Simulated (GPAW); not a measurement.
**Dielectric function and optical constants of CdTe**

Wanted: where CdTe starts to absorb, how strongly, and its refractive index. The cell comes from an older database entry, whose edges can differ from later determinations, mostly by under a per cent.

Method: DFT, LDA, plane-wave PAW (GPAW data sets), scalar-relativistic, RPA, optical limit, in GPAW 26.7.0.

The database entry behind the starting cell differs from later determinations by our own check (an axis about 1.1 % short against later determinations), so it need not match the best structure at ambient conditions.

### Step 1. The starting structure

It takes space group F-43m (No. 216, cubic). The conventional cell has a = 6.410 Å, b = 6.410 Å, c = 6.410 Å, α = 90.00°, β = 90.00°, γ = 90.00°. Nearest to Te lie 4 Cd at 2.78 Å. Nearest to Cd lie 4 Te at 2.78 Å. Farther neighbours and most contacts between anions are not listed.

As a file:

```xyz
2
Lattice="0.0000 3.2050 3.2050 3.2050 0.0000 3.2050 3.2050 3.2050 0.0000" Properties=species:S:1:pos:R:3 pbc="T T T"
Te    4.8075    4.8075    4.8075
Cd    0.0000    0.0000    0.0000
```

### Step 2. Bands for the response

At the fixed density, many empty bands are solved on the mesh of the response, since the spectrum sums over them.

This step: DFT, LDA, plane-wave PAW (GPAW data sets), scalar-relativistic, bands at fixed density (GPAW 26.7.0).

File nscf.py:

```python
from ase.dft.bandgap import bandgap
from gpaw import GPAW, FermiDirac

calc = GPAW('gs.gpw').fixed_density(kpts={'size': (9, 9, 9), 'gamma': True}, nbands=46, convergence={'bands': 40},
                                    occupations=FermiDirac(0.001), txt='nscf.txt')
print('gap (eV)', bandgap(calc, output=None)[0])
print('direct gap (eV)', bandgap(calc, direct=True, output=None)[0])
print('top band over the Fermi level (eV)', min(calc.get_eigenvalues(kpt=k)[39] for k in range(len(calc.get_ibz_k_points()))) - calc.get_fermi_level())
calc.write('full.gpw', mode='all')
```

The run is started by

```sh
OMP_NUM_THREADS=1 python nscf.py
```

Numbers of over 12 decimals in the logs are rounded to 6 here.

What it wrote:

```text
Diagonalizing LCAO Hamiltonian
Converting LCAO to pw mode
convergence criteria:
- Maximum integral of absolute [eigenst]ate change: 4e-08 eV^2 / valence electron
maximum number of iterations: 150

SCF iterations
|iter     |      energy | eigst |  dens |
|iter:   1||             | +3.71 |       |
|iter:   2||             | +2.27 |       |
|iter:   3||             | +1.32 |       |
|iter:   4||             | +0.34 |       |
|iter:   5||             | -0.53 |       |
|iter:   6||             | -1.34 |       |
|iter:   7||             | -2.09 |       |
|iter:   8||             | -2.81 |       |
|iter:   9||             | -3.56 |       |
|iter:  10||             | -4.28 |       |
|iter:  11||             | -5.03 |       |
|iter:  12||             | -5.69 |       |
|iter:  13||             | -6.30 |       |
|iter:  14||             | -6.81 |       |
|iter:  15||             | -7.31 |       |
|iter:  16||             | -7.70c|       |
SCF steps: 16
  __  _  _
 | _ |_)|_||  |
 |__||  | ||/\| - 26.7.0

Versions:
  Python: 3.12.14
  ASE:    3.29.0
  Numpy:  2.5.5
  Scipy:  1.18.1
  Libxc:  7.0.0

Input parameters:
  mode=PW(ecut=500.0),
  convergence={'bands': 40},
  gpts=array([24, 24, 24]),
  kpts=MonkhorstPack(size=(9, 9, 9), gamma=True),
  maxiter=150,
  nbands=46,
  occupations=Occupations(name='fermi-dirac', width=0.001, fixmagmom=False),
  parallel={},
  xc=XC(name='LDA')

--- standard output ---
gap (eV) 0.609546
direct gap (eV) 0.609546
top band over the Fermi level (eV) 28.565468
```

The job ended after 78 s (1 thread of Arm Neoverse V1, shared host; peak memory 0.19 GiB).

Read-outs, printed or worked out from the files:

- gap on the k-mesh: 0.6095 eV
- direct gap on the mesh: 0.6095 eV

### Step 3. Dielectric function, RPA

Local fields let the induced charge screen the field inside the cell, which as a rule lowers ε, most along directions where the density is uneven.

This step: DFT, LDA, plane-wave PAW (GPAW data sets), scalar-relativistic, RPA, optical limit (GPAW 26.7.0).

File df.py:

```python
from gpaw.response.df import DielectricFunction

df = DielectricFunction('full.gpw', frequencies={'type': 'nonlinear', 'domega0': 0.03, 'omega2': 8},
                        ecut=50,
                        eta=0.15,
                        nbands=40,
                        txt='df.txt')
for direction in ['x']:
    df.get_dielectric_function(xc='RPA', direction=direction, filename=f'df_{direction}.csv')
```

The run is started by

```sh
OMP_NUM_THREADS=1 python df.py
```

What it wrote:

```text
Using integrator: PointIntegrator
NonLinearFrequencyDescriptor(from 0.000 to 42.921 eV, 445 points)
Nonperiodic BCs:  [False False False]
Using integrator: PointIntegrator
NonLinearFrequencyDescriptor(from 0.000 to 42.921 eV, 445 points)
Nonperiodic BCs:  [False False False]

Calculating chi0 body with:
    Ground state adapter containing:
    Number of spins: 1
    Number of kpoints: 729
    Number of irreducible kpoints: 35
    Number of completely occupied states: 9
    Number of partially occupied states: 9

    Linear response parametrization:
    q_c: [0.0, 0.0, 0.0]
    Number of frequency points: 445
    Planewave cutoff: 50.0
    Number of bands: 40
    Number of planewaves: 59
    Broadening (eta): 0.15

Integrating chi0 body.

Symmetries of q_c:
    Direct symmetries (Uq -> q): 24
    Indirect symmetries (TUq -> q): 24
In total 48 allowed symmetries.

35 groups of equivalent kpoints. 95.198903% reduction.

Integral kind: spectral function

Calculating chi0 optical extensions with:
    Ground state adapter containing:
    Number of spins: 1
    Number of kpoints: 729
    Number of irreducible kpoints: 35
    Number of completely occupied states: 9
    Number of partially occupied states: 9

    Linear response parametrization:
    Number of frequency points: 445
    Planewave cutoff: 50.0
    Number of bands: 40
    Number of planewaves: 59
    Broadening (eta): 0.15
Integrating chi0 head and wings.

Symmetries of q_c:
    Direct symmetries (Uq -> q): 24
    Indirect symmetries (TUq -> q): 24
In total 48 allowed symmetries.

35 groups of equivalent kpoints. 95.198903% reduction.

Integral kind: spectral function wings
```

Run time: 10 s. Hardware: 1 thread; peak memory 0.28 GiB.

Numbers from this step:

| Property | Result |
| --- | --- |
| electronic dielectric constant ε∞, mean over x, y and z (by symmetry where fewer were run) | 11.14 |

The Im ε, E ∥ x has structure finer than the step of the table below, so its rows give means over 0.25 eV, whole bins alone (the curve runs from 0 to 14.0 eV). Peaks (eV: height): 0.619: 6.01, 1.591: 4.47, 2.470: 6.96, 3.302: 8.00, 4.290: 12.7, 5.077: 9.10.

Sum at mesh points, not converged in k; values under the direct gap are tails of Lorentzian lines. Im ε, E ∥ x against photon energy; means over each step:

```csv
photon energy (eV),"Im ε, E ∥ x"
0.25,0.865
0.50,3.99
0.75,3.64
1.00,1.25
1.25,1.35
1.50,3.50
1.75,2.88
2.00,3.19
2.25,6.43
2.50,6.49
2.75,5.84
3.00,7.06
3.25,7.68
3.50,6.30
3.75,5.73
4.00,7.58
4.25,12.0
4.50,10.4
4.75,7.60
5.00,8.67
5.25,8.72
5.50,6.70
5.75,5.40
6.00,5.54
6.25,5.43
6.50,4.77
6.75,4.53
7.00,3.54
7.25,3.30
7.50,3.22
7.75,2.51
8.00,2.29
8.25,1.92
8.50,1.69
8.75,1.48
9.00,1.49
9.25,1.41
9.50,1.26
9.75,1.21
10.00,1.19
10.25,0.947
10.50,0.909
10.75,0.888
11.00,0.927
11.25,0.978
11.50,0.981
11.75,0.835
12.00,0.649
12.25,0.632
12.50,0.653
12.75,0.680
13.00,0.765
13.25,0.718
13.50,0.658
13.75,0.602
```

The reflectivity at normal incidence, E ∥ x has structure finer than the step of the table below, so its rows give means over 0.25 eV, whole bins alone (the curve runs from 0 to 14.0 eV). Peaks (eV: height): 0.524: 32.4, 2.206: 32.8, 4.470: 43.0, 5.466: 45.3, 6.875: 44.0, 7.670: 44.9, 10.165: 34.8.

Sum at mesh points, not converged in k. The reflectivity at normal incidence, E ∥ x by photon energy; means over each step:

| photon energy (eV) | reflectivity at normal incidence, E ∥ x (%) |
| --- | --- |
| 0.25 | 29.9 |
| 0.50 | 31.7 |
| 0.75 | 24.0 |
| 1.00 | 22.9 |
| 1.25 | 26.2 |
| 1.50 | 28.7 |
| 1.75 | 25.4 |
| 2.00 | 29.3 |
| 2.25 | 32.0 |
| 2.50 | 29.8 |
| 2.75 | 28.8 |
| 3.00 | 30.9 |
| 3.25 | 31.4 |
| 3.50 | 27.9 |
| 3.75 | 27.0 |
| 4.00 | 32.2 |
| 4.25 | 40.1 |
| 4.50 | 41.9 |
| 4.75 | 34.9 |
| 5.00 | 36.8 |
| 5.25 | 41.6 |
| 5.50 | 43.7 |
| 5.75 | 37.0 |
| 6.00 | 36.3 |
| 6.25 | 38.7 |
| 6.50 | 39.0 |
| 6.75 | 41.7 |
| 7.00 | 42.8 |
| 7.25 | 38.3 |
| 7.50 | 42.4 |
| 7.75 | 43.3 |
| 8.00 | 42.5 |
| 8.25 | 42.5 |
| 8.50 | 41.3 |
| 8.75 | 38.0 |
| 9.00 | 35.1 |
| 9.25 | 34.3 |
| 9.50 | 33.6 |
| 9.75 | 31.2 |
| 10.00 | 31.6 |
| 10.25 | 32.9 |
| 10.50 | 26.9 |
| 10.75 | 23.8 |
| 11.00 | 20.7 |
| 11.25 | 19.9 |
| 11.50 | 21.9 |
| 11.75 | 25.7 |
| 12.00 | 23.9 |
| 12.25 | 17.4 |
| 12.50 | 15.1 |
| 12.75 | 12.3 |
| 13.00 | 13.0 |
| 13.25 | 14.9 |
| 13.50 | 14.4 |
| 13.75 | 14.1 |

The loss function −Im 1/ε at q → 0, E ∥ x has structure finer than the step of the table below, so its rows give means over 0.5 eV, whole bins alone (the curve runs from 0 to 14.0 eV). Peaks (eV: height): 12.18: 1.65.

Sum at mesh points, not converged in k; values under the direct gap are tails of Lorentzian lines. Loss function −Im 1/ε at q → 0, E ∥ x against energy loss; means over each step:

```csv
energy loss (eV),"loss function −Im 1/ε at q → 0, E ∥ x"
0.5,0.0313
1.0,0.0253
1.5,0.0310
2.0,0.0303
2.5,0.0622
3.0,0.0681
3.5,0.0931
4.0,0.0658
4.5,0.0992
5.0,0.115
5.5,0.142
6.0,0.177
6.5,0.185
7.0,0.217
7.5,0.241
8.0,0.295
8.5,0.383
9.0,0.508
9.5,0.599
10.0,0.692
10.5,0.966
11.0,1.06
11.5,0.999
12.0,1.43
12.5,1.49
13.0,1.28
13.5,1.49
```

The Im ε, E ∥ x has structure finer than the step of the table below, so its rows give means over 0.5 eV, whole bins alone (the curve runs from 0 to 14.0 eV). Peaks (eV: height): without local fields 0.62: 6.02, 1.59: 4.63, 3.30: 9.00, 4.24: 16.0, 5.03: 11.2; with local fields 0.62: 6.01, 1.59: 4.47, 2.47: 6.96, 3.30: 8.00, 4.29: 12.7, 5.08: 9.10.

Sum at mesh points, not converged in k; values under the direct gap are tails of Lorentzian lines. Im ε, E ∥ x against photon energy; means over each step:

| photon energy (eV) | without local fields | with local fields |
| --- | --- | --- |
| 0.5 | 3.51 | 3.50 |
| 1.0 | 1.55 | 1.52 |
| 1.5 | 3.12 | 2.99 |
| 2.0 | 4.05 | 3.72 |
| 2.5 | 6.86 | 6.31 |
| 3.0 | 7.85 | 6.96 |
| 3.5 | 7.47 | 6.59 |
| 4.0 | 10.5 | 8.03 |
| 4.5 | 12.4 | 10.2 |
| 5.0 | 10.5 | 8.47 |
| 5.5 | 8.07 | 6.82 |
| 6.0 | 6.97 | 5.50 |
| 6.5 | 5.52 | 4.90 |
| 7.0 | 3.84 | 3.65 |
| 7.5 | 3.03 | 3.11 |
| 8.0 | 2.14 | 2.24 |
| 8.5 | 1.66 | 1.68 |
| 9.0 | 1.56 | 1.47 |
| 9.5 | 1.27 | 1.28 |
| 10.0 | 1.12 | 1.14 |
| 10.5 | 0.954 | 0.902 |
| 11.0 | 0.966 | 0.925 |
| 11.5 | 0.862 | 0.963 |
| 12.0 | 0.612 | 0.672 |
| 12.5 | 0.703 | 0.652 |
| 13.0 | 0.779 | 0.747 |
| 13.5 | 0.680 | 0.657 |

Optical constants at common wavelengths, from n + ik = √ε:

```
wavelength (nm)     n      k  R (%)     1/α
            800  3.18  0.683   29.1   93 nm
            633  3.22  0.401   28.3  126 nm
            532  3.14  1.061   31.2   40 nm
            450  2.99  0.986   29.2   36 nm
            405  2.94  1.275   31.5   25 nm
            365  2.54  1.400   29.9   21 nm
            248  2.29  1.915   36.8   10 nm
```

Below the direct gap, k and the depth come from the tails of the Lorentzian lines, not from transitions.

Rows near the edge hang on the gap, which this functional as a rule makes too small, and phonon-assisted absorption is left out.

### Step 4. Outcome

* electronic dielectric constant ε∞, mean over x, y and z (by symmetry where fewer were run) (RPA): 11.1

**Reading.** At this level (LDA, RPA) CdTe has ε∞ = 11.1 and n = 2.62 at 1550 nm. On the mesh the gap is 0.61 eV and the least direct gap 0.61 eV. Local fields change the static value along x from 12.13 to 11.14 (-8 %). Excitons and phonon-assisted transitions are missing; LDA gaps are as a rule too small, which pulls the onset down and ε∞ up. Spin-orbit coupling is left out although heavy atoms are present. In this version of GPAW the matrix elements of the optical limit are incomplete, which can lower ε − 1 by up to a tenth where first-row anions or d states rule, and shift it by more in d metals. The sum runs over mesh points 0.19 Å⁻¹ apart with no interpolation, so peaks are partly noise of the mesh; over so small a direct gap single mesh points weigh heavily, so ε∞, n and their changes from run to run can be far off.

[Machine, clock and banner lines and Python warnings are left out of the logs.]

[Logs are printed without paths, hosts, clocks, repeated set-up lines and the standing remarks that a program may print on its own settings, such as how far it seeks lower states.]

[Hosts, paths, dates, database ids (printed as entryN), source tags and the programs' standing remarks are cut or masked in the printed files.]
